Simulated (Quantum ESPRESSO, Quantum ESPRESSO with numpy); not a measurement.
# AlP under biaxial strain, [001] free, part 3 of 3

How do the gap, the valleys and the masses of AlP change in a film strained to its substrate, grown along [001]? The cell was relaxed beforehand at this level; its volume lies 3.1 % over that of the starting entry.

Quantum ESPRESSO 7.5; DFT PBE, scalar-relativistic, plane waves, PseudoDojo norm-conserving pseudopotentials, table sr-pbe-0.4.1-standard.

So far, gap (eV): step 4 (band edges, strain +0 %) 1.63; step 8 (strain 0.005) 1.57; step 10 (strain -0.01) 1.54; step 12 (strain 0.01) 1.52; step 14 (strain -0.015) 1.50.

The database entry behind the starting cell differs from later determinations by our own check (0.1 to 0.3 % short, probably kX units), so it need not match the best structure at ambient conditions.

## (16) Band edges, strain +1.5 %

bands.in reads:

```
&control
  verbosity = 'high'
   calculation = 'bands'
   prefix = 'x'
   outdir = './tmp'
   pseudo_dir = './pseudo'
/
&system
  nbnd = 12
   ibrav = 0
   nat = 2
   ntyp = 2
   ecutwfc = 44.0
   occupations = 'smearing'
   smearing = 'gaussian'
   degauss = 0.001
/
&electrons
  diago_full_acc = .true.
  diago_thr_init = 1.0d-9
   conv_thr = 1.0d-10
   mixing_beta = 0.7
   electron_maxstep = 100
/
ATOMIC_SPECIES
 Al     26.9815  Al.upf
 P      30.9738  P.upf
CELL_PARAMETERS angstrom
     0.000000000    2.794525201    2.712614709
     2.794525201    0.000000000    2.712614709
     2.794525201    2.794525201    0.000000000
ATOMIC_POSITIONS crystal
 Al     0.000000000   0.000000000   0.000000000
 P      0.750000000   0.750000000   0.750000000
K_POINTS crystal
 159
   0.000000000  0.500000000  0.500000000 1
   0.000000000  0.517790500  0.517790500 1
   0.017790500  0.500000000  0.517790500 1
   0.017269042  0.517269042  0.500000000 1
   0.012579783  0.512579783  0.525159566 1
  -0.012579783  0.512579783  0.500000000 1
   0.012211056  0.524790840  0.512579783 1
  -0.012211056  0.500368727  0.512579783 1
      [... 151 more points cut here ...]
```

The run is started by

```bash
$ OMP_NUM_THREADS=1 mpirun -n 4 pw.x -nk 4 -in bands.in > bands.out
```

The log of the run:

```text
[banner, memory and clock lines left out]
Program PWSCF v.7.5

     Atomic positions and unit cell read from directory:
     ./tmp/x.save/

     Message from routine setup:
     using ibrav=0 with symmetry is DISCOURAGED, use correct ibrav instead

     G-vector sticks info

     bravais-lattice index     =            0
     lattice parameter (alat)  =       7.3597  a.u.
     unit-cell volume          =     285.9109 (a.u.)^3
     number of atoms/cell      =            2
     number of atomic types    =            2
     number of electrons       =         8.00
[...]
16.0701  16.4341  16.8429  17.2231

          k = 0.6968 0.0248-0.0000 (  1410 PWs)   bands (ev):

    -4.4586  -0.5794   2.6871   2.6907   6.3826   7.2502  15.0211  15.4174
    15.9995  16.6192  16.6812  17.3582

          k = 0.6968 0.0000 0.0248 (  1408 PWs)   bands (ev):

    -4.4588  -0.5795   2.6876   2.6892   6.3832   7.2506  15.1103  15.4606
    15.9907  16.3738  16.7818  17.3209

     [... levels at further points cut ...]
          k = 0.0107-0.0107-0.0107 (  1413 PWs)   bands (ev):

    -6.6249   4.5922   4.6081   4.7334   7.6118   9.1348   9.1775   9.1782
    13.1531  13.6504  14.6884  16.4936

     XML data file, pseudopotentials, collected wavefunctions
```

Elapsed: 8.3 s, on 4 MPI ranks of Arm Neoverse V1, shared host; peak memory 0.21 GiB.

Principal masses from central differences at 0.008 and 0.03 1/Å; none where several bands meet, where no mass tensor could be fitted or where the gap at the point is too small for a parabola; 0.04 and 0.08 1/Å away from Γ, extrapolated to zero step, since the plane-wave count jumps with k. Band extrema:

```
      band  point   k1   k2   k3  valleys in the zone  degeneracy  E - E_VBM (eV)  direct gap there (eV)  m1 (m_e)  m2 (m_e)  m3 (m_e)  DOS mass of one valley (m_e)  conductivity mass (m_e)  non-parabolicity (1/eV)
conduction      X    0  0.5  0.5                    2           1           1.616                  3.657     0.246     0.253      0.82                         0.371                    0.324                        -
conduction      X  0.5  0.5    0                    1           1           1.468                  3.709     0.265     0.265     0.842                         0.389                    0.343                        -
   valence      Γ    0    0    0                    1           1               0                   2.85     0.189     0.547     0.547                         0.384                    0.335                        -
```

The gap is 1.468 eV, -157 meV against the first member of the series.

## (17) Cell, strain -2 %

The cell differs from the one that the last finished run ended in (c 3.952 → 3.816 Å, α 59.5 → 60.6°, β 59.5 → 60.6°, γ 61.0 → 58.7°; other edges change by under 0.2 %).

scf.in reads:

```
&control
   calculation = 'scf'
   prefix = 'x'
   outdir = './tmp'
   pseudo_dir = './pseudo'
   tprnfor = .true.
   tstress = .true.
/
&system
   ibrav = 0
   nat = 2
   ntyp = 2
   ecutwfc = 44.0
   occupations = 'smearing'
   smearing = 'gaussian'
   degauss = 0.001
/
&electrons
   conv_thr = 1.0d-10
   mixing_beta = 0.7
   electron_maxstep = 100
/
ATOMIC_SPECIES
 Al     26.9815  Al.upf
 P      30.9738  P.upf
CELL_PARAMETERS angstrom
     0.000000000    2.698162263    2.805567370
     2.698162263    0.000000000    2.805567370
     2.698162263    2.698162263    0.000000000
ATOMIC_POSITIONS crystal
 Al     0.000000000   0.000000000   0.000000000
 P      0.750000000   0.750000000   0.750000000
K_POINTS automatic
 8 8 8 0 0 0
```

The run is started by

```bash
$ OMP_NUM_THREADS=1 mpirun -n 4 pw.x -nk 4 -in scf.in > scf.out
```

The log of the run:

```text
[banner, memory and clock lines left out]
Program PWSCF v.7.5

     Message from routine setup:
     using ibrav=0 with symmetry is DISCOURAGED, use correct ibrav instead

     G-vector sticks info

     bravais-lattice index     =            0
     lattice parameter (alat)  =       7.3557  a.u.
     unit-cell volume          =     275.6661 (a.u.)^3
     number of atoms/cell      =            2
     number of atomic types    =            2
[...]
Total force =     0.000000     Total SCF correction =     0.000000

     Computing stress (Cartesian axis) and pressure

          total   stress  (Ry/bohr**3)                   (kbar)     P=       18.07
   0.00018399  -0.00000000  -0.00000000           27.07       -0.00       -0.00
  -0.00000000   0.00018399  -0.00000000           -0.00       27.07       -0.00
   0.00000000  -0.00000000   0.00000049            0.00       -0.00        0.07

     XML data file, charge density, pseudopotentials, collected wavefunctions
[key lines of the parts left out:]
!    total energy              =     -18.57653648 Ry
the Fermi energy is     6.2395 ev
convergence has been achieved in   8 iterations
```

It took 2.8 s on 4 MPI ranks; peak memory 0.21 GiB.

With a free strain of +1.90 %, built into this cell, the stress on the free axis is gone.

## (18) Band edges, strain -2 %

bands.in reads:

```
&control
  verbosity = 'high'
   calculation = 'bands'
   prefix = 'x'
   outdir = './tmp'
   pseudo_dir = './pseudo'
/
&system
  nbnd = 12
   ibrav = 0
   nat = 2
   ntyp = 2
   ecutwfc = 44.0
   occupations = 'smearing'
   smearing = 'gaussian'
   degauss = 0.001
/
&electrons
  diago_full_acc = .true.
  diago_thr_init = 1.0d-9
   conv_thr = 1.0d-10
   mixing_beta = 0.7
   electron_maxstep = 100
/
ATOMIC_SPECIES
 Al     26.9815  Al.upf
 P      30.9738  P.upf
CELL_PARAMETERS angstrom
     0.000000000    2.698162263    2.805567370
     2.698162263    0.000000000    2.805567370
     2.698162263    2.698162263    0.000000000
ATOMIC_POSITIONS crystal
 Al     0.000000000   0.000000000   0.000000000
 P      0.750000000   0.750000000   0.750000000
K_POINTS crystal
 212
   0.000000000  0.500000000  0.500000000 1
   0.000000000  0.517177034  0.517177034 1
   0.017177034  0.500000000  0.517177034 1
   0.017860797  0.517860797  0.500000000 1
   0.012145998  0.512145998  0.524291995 1
  -0.012145998  0.512145998  0.500000000 1
   0.012629490  0.524775488  0.512145998 1
  -0.012629490  0.499516507  0.512145998 1
      [... 204 more points cut here ...]
```

The run is started by

```bash
$ OMP_NUM_THREADS=1 mpirun -n 4 pw.x -nk 4 -in bands.in > bands.out
```

The log of the run:

```text
[banner, memory and clock lines left out]
Program PWSCF v.7.5

     Atomic positions and unit cell read from directory:
     ./tmp/x.save/

     Message from routine setup:
     using ibrav=0 with symmetry is DISCOURAGED, use correct ibrav instead

     G-vector sticks info

     bravais-lattice index     =            0
     lattice parameter (alat)  =       7.3557  a.u.
     unit-cell volume          =     275.6661 (a.u.)^3
     number of atoms/cell      =            2
     number of atomic types    =            2
     number of electrons       =         8.00
[...]
16.9727  16.9756  17.5308  17.5765

          k = 0.7213 0.0248-0.0000 (  1338 PWs)   bands (ev):

    -4.1136  -0.2023   2.8016   2.8046   6.5404   7.3795  15.5771  16.0712
    16.8720  16.9247  17.4770  17.6787

          k = 0.7213 0.0000 0.0248 (  1338 PWs)   bands (ev):

    -4.1133  -0.2022   2.8018   2.8057   6.5395   7.3790  15.4737  16.0065
    16.7941  17.3411  17.3588  17.7118

     [... levels at further points cut ...]
          k = 0.0782 0.0210-0.0286 (  1371 PWs)   bands (ev):

    -6.4352   4.6028   4.8501   4.9715   8.5537   9.4370   9.6885   9.7886
    13.3352  13.8817  15.5371  16.7066

     XML data file, pseudopotentials, collected wavefunctions
```

The job ended after 10 s (4 MPI ranks; peak memory 0.21 GiB).

Principal masses from central differences at 0.008 and 0.03 1/Å; none where several bands meet, where no mass tensor could be fitted or where the gap at the point is too small for a parabola; 0.04 and 0.08 1/Å away from Γ, extrapolated to zero step, since the plane-wave count jumps with k; further search points (duplicates, points on the flank of a listed extremum, points without a mass tensor) are left out. Band extrema:

```
      band  point   k1   k2   k3  valleys in the zone  degeneracy  E - E_VBM (eV)  direct gap there (eV)  m1 (m_e)  m2 (m_e)  m3 (m_e)  DOS mass of one valley (m_e)  conductivity mass (m_e)  non-parabolicity (1/eV)
conduction      X    0  0.5  0.5                    2           1           1.452                    3.7     0.251      0.26      0.79                         0.372                     0.33                        -
conduction      X  0.5  0.5    0                    1           1           1.659                  3.637     0.237     0.237     0.798                         0.355                    0.309                        -
   valence      Γ    0    0    0                    1           2               0                   3.17         -         -         -                             -                        -                        -
```

The gap is 1.452 eV, -174 meV against the first member of the series.

## (19) Cell, strain +2 %

The cell differs from the one that the last finished run ended in (c 3.816 → 3.972 Å, α 60.6 → 59.3°, β 60.6 → 59.3°, γ 58.7 → 61.3°; other edges change by under 0.2 %).

Changes to scf.in since step 17:

```diff
@@ -26,5 +26,5 @@
 CELL_PARAMETERS angstrom
-     0.000000000    2.698162263    2.805567370
-     2.698162263    0.000000000    2.805567370
-     2.698162263    2.698162263    0.000000000
+     0.000000000    2.808291335    2.698885816
+     2.808291335    0.000000000    2.698885816
+     2.808291335    2.808291335    0.000000000
 ATOMIC_POSITIONS crystal
```

The run is started by

```bash
$ OMP_NUM_THREADS=1 mpirun -n 4 pw.x -nk 4 -in scf.in > scf.out
```

The log of the run:

```text
[banner, memory and clock lines left out]
Program PWSCF v.7.5

     Message from routine setup:
     using ibrav=0 with symmetry is DISCOURAGED, use correct ibrav instead

     G-vector sticks info

     bravais-lattice index     =            0
     lattice parameter (alat)  =       7.3604  a.u.
     unit-cell volume          =     287.2734 (a.u.)^3
     number of atoms/cell      =            2
     number of atomic types    =            2
[...]
Total force =     0.000000     Total SCF correction =     0.000000

     Computing stress (Cartesian axis) and pressure

          total   stress  (Ry/bohr**3)                   (kbar)     P=      -16.05
  -0.00016320  -0.00000000  -0.00000000          -24.01       -0.00       -0.00
   0.00000000  -0.00016320  -0.00000000            0.00      -24.01       -0.00
   0.00000000  -0.00000000  -0.00000091            0.00       -0.00       -0.13

     XML data file, charge density, pseudopotentials, collected wavefunctions
[key lines of the parts left out:]
!    total energy              =     -18.57661793 Ry
the Fermi energy is     5.7824 ev
convergence has been achieved in   8 iterations
```

It took 2.8 s on 4 MPI ranks; peak memory 0.21 GiB; 11 s of CPU time.

With a free strain of -1.97 %, built into this cell, the stress on the free axis is gone.

## (20) Band edges, strain +2 %

bands.in reads:

```
&control
  verbosity = 'high'
   calculation = 'bands'
   prefix = 'x'
   outdir = './tmp'
   pseudo_dir = './pseudo'
/
&system
  nbnd = 12
   ibrav = 0
   nat = 2
   ntyp = 2
   ecutwfc = 44.0
   occupations = 'smearing'
   smearing = 'gaussian'
   degauss = 0.001
/
&electrons
  diago_full_acc = .true.
  diago_thr_init = 1.0d-9
   conv_thr = 1.0d-10
   mixing_beta = 0.7
   electron_maxstep = 100
/
ATOMIC_SPECIES
 Al     26.9815  Al.upf
 P      30.9738  P.upf
CELL_PARAMETERS angstrom
     0.000000000    2.808291335    2.698885816
     2.808291335    0.000000000    2.698885816
     2.808291335    2.808291335    0.000000000
ATOMIC_POSITIONS crystal
 Al     0.000000000   0.000000000   0.000000000
 P      0.750000000   0.750000000   0.750000000
K_POINTS crystal
 159
   0.000000000  0.500000000  0.500000000 1
   0.000000000  0.517878138  0.517878138 1
   0.017878138  0.500000000  0.517878138 1
   0.017181641  0.517181641  0.500000000 1
   0.012641753  0.512641753  0.525283505 1
  -0.012641753  0.512641753  0.500000000 1
   0.012149255  0.524791007  0.512641753 1
  -0.012149255  0.500492498  0.512641753 1
      [... 151 more points cut here ...]
```

The run is started by

```bash
$ OMP_NUM_THREADS=1 mpirun -n 4 pw.x -nk 4 -in bands.in > bands.out
```

The log of the run:

```text
[banner, memory and clock lines left out]
Program PWSCF v.7.5

     Atomic positions and unit cell read from directory:
     ./tmp/x.save/

     Message from routine setup:
     using ibrav=0 with symmetry is DISCOURAGED, use correct ibrav instead

     G-vector sticks info

     bravais-lattice index     =            0
     lattice parameter (alat)  =       7.3604  a.u.
     unit-cell volume          =     287.2734 (a.u.)^3
     number of atoms/cell      =            2
     number of atomic types    =            2
     number of electrons       =         8.00
[...]
15.9160  16.3503  16.8560  17.1190

          k = 0.6935 0.0248-0.0000 (  1418 PWs)   bands (ev):

    -4.5011  -0.6277   2.6776   2.6815   6.3664   7.2391  14.8437  15.2954
    15.9211  16.5389  16.6822  17.2500

          k = 0.6935 0.0000 0.0248 (  1420 PWs)   bands (ev):

    -4.5013  -0.6279   2.6784   2.6794   6.3673   7.2397  14.9352  15.3834
    15.8657  16.3204  16.7517  17.2012

     [... levels at further points cut ...]
          k = 0.0107-0.0107-0.0107 (  1418 PWs)   bands (ev):

    -6.6413   4.5365   4.5521   4.7183   7.5245   9.0783   9.1363   9.1365
    13.0214  13.6726  14.6147  16.3488

     XML data file, pseudopotentials, collected wavefunctions
```

Run time: 8.3 s. Hardware: 4 MPI ranks; peak memory 0.21 GiB; 33 s of CPU time.

Principal masses from central differences at 0.008 and 0.03 1/Å; none where several bands meet, where no mass tensor could be fitted or where the gap at the point is too small for a parabola; 0.04 and 0.08 1/Å away from Γ, extrapolated to zero step, since the plane-wave count jumps with k. Band extrema:

```
      band  point   k1   k2   k3  valleys in the zone  degeneracy  E - E_VBM (eV)  direct gap there (eV)  m1 (m_e)  m2 (m_e)  m3 (m_e)  DOS mass of one valley (m_e)  conductivity mass (m_e)  non-parabolicity (1/eV)
conduction      X    0  0.5  0.5                    2           1           1.615                   3.65     0.244     0.253     0.823                          0.37                    0.323                        -
conduction      X  0.5  0.5    0                    1           1           1.419                   3.72     0.269     0.269     0.863                         0.397                     0.35                        -
   valence      Γ    0    0    0                    1           1               0                  2.777     0.187     0.542     0.542                         0.381                    0.332                        -
```

The gap is 1.419 eV, -206 meV against the first member of the series.

## (21) The series

This step: DFT PBE, scalar-relativistic, plane waves, PseudoDojo norm-conserving pseudopotentials, table sr-pbe-0.4.1-standard (Quantum ESPRESSO with numpy post-processing).

In-plane strain imposed, axis 001 free. Series, by row:

```
imposed strain  strain of the first free axis  strain of the second free axis  pressure (GPa)  volume (Å³/atom)  gap (eV)  VBM            CBM  electron conductivity mass (m_e)  hole conductivity mass (m_e)  next valence level below the top (eV)  next conduction valley above the bottom (eV)
         -0.02                        0.01901                               -            1.81             20.43     1.452    Γ  X (0,0.5,0.5)                              0.33                         0.612                                      -                                        0.2071
        -0.015                        0.01436                               -            1.33             20.54     1.496    Γ  X (0,0.5,0.5)                             0.329                         0.642                                      -                                        0.1544
         -0.01                        0.00971                               -            0.87             20.65      1.54    Γ  X (0,0.5,0.5)                             0.329                         0.675                                 0.0963                                        0.1026
        -0.005                        0.00486                               -            0.43             20.76     1.583    Γ  X (0,0.5,0.5)                             0.328                         0.695                                 0.0472                                        0.0509
             0                              0                               -               0             20.87     1.625    Γ  X (0,0.5,0.5)                             0.327                         0.569                                      -                                             -
         0.005                       -0.00486                               -           -0.42             20.98     1.571    Γ  X (0.5,0.5,0)                             0.332                             -                                 0.0455                                        0.0498
          0.01                       -0.00971                               -           -0.83             21.08     1.519    Γ  X (0.5,0.5,0)                             0.338                         0.339                                 0.0892                                        0.0988
         0.015                       -0.01475                               -           -1.22             21.18     1.468    Γ  X (0.5,0.5,0)                             0.343                         0.335                                      -                                        0.1477
          0.02                       -0.01974                               -           -1.61             21.29     1.419    Γ  X (0.5,0.5,0)                              0.35                         0.332                                      -                                        0.1954
```

## (22) What came out

| Property | Result |
| --- | --- |
| strain -2 % | gap 1.452 eV, electron conductivity mass 0.33 mₑ |
| strain -1.5 % | gap 1.496 eV, electron conductivity mass 0.329 mₑ |
| strain -1 % | gap 1.540 eV, electron conductivity mass 0.329 mₑ |
| strain -0.5 % | gap 1.583 eV, electron conductivity mass 0.328 mₑ |
| strain +0 % | gap 1.625 eV, electron conductivity mass 0.327 mₑ |
| strain +0.5 % | gap 1.571 eV, electron conductivity mass 0.332 mₑ |
| strain +1 % | gap 1.519 eV, electron conductivity mass 0.338 mₑ |
| strain +1.5 % | gap 1.468 eV, electron conductivity mass 0.343 mₑ |
| strain +2 % | gap 1.419 eV, electron conductivity mass 0.35 mₑ |

What this shows: Under compression the gap changes by -87 meV for each per cent of compression (line through 5 points, worst residual 1 meV). Under tension the gap changes by -103 meV for each per cent of tension (line through 5 points, worst residual 2 meV). At small strain the free axis responds with -0.97 times the imposed strain, which is −2C12/C11 in a cubic crystal. The strain splits the valence top: the next level lies 96 meV below it at -1 % and 89 meV below it at +1 %. Without spin–orbit coupling, spacings that are not well above its splitting, and the hole masses, are not those of the real crystal. The structure type is kept, and no dislocations or phase changes relieve the strain. Valleys keep the names that they have in the unstrained crystal. The electron mass in the table averages three directions; which valleys are lowest decides the masses in and across the plane. Masses in the series are curvatures where the edge is a single band and thermal averages where it is degenerate or crowded, so they are not all alike in kind. Semilocal functionals usually give gaps that are too small, and light masses that are too light along with them. Principal masses come from a fit over all directions and scatter against single directions by up to about 15 % where the bands are not parabolic.

[Launcher and loader lines and one remark on files are left out of these logs.]

[Logs are printed without paths, hosts, clocks, repeated set-up lines and the standing remarks that a program may print on its own settings, such as how far it seeks lower states.]

[Hosts, paths, dates, database ids (printed as entryN), source tags and the programs' standing remarks are cut or masked in the printed files.]
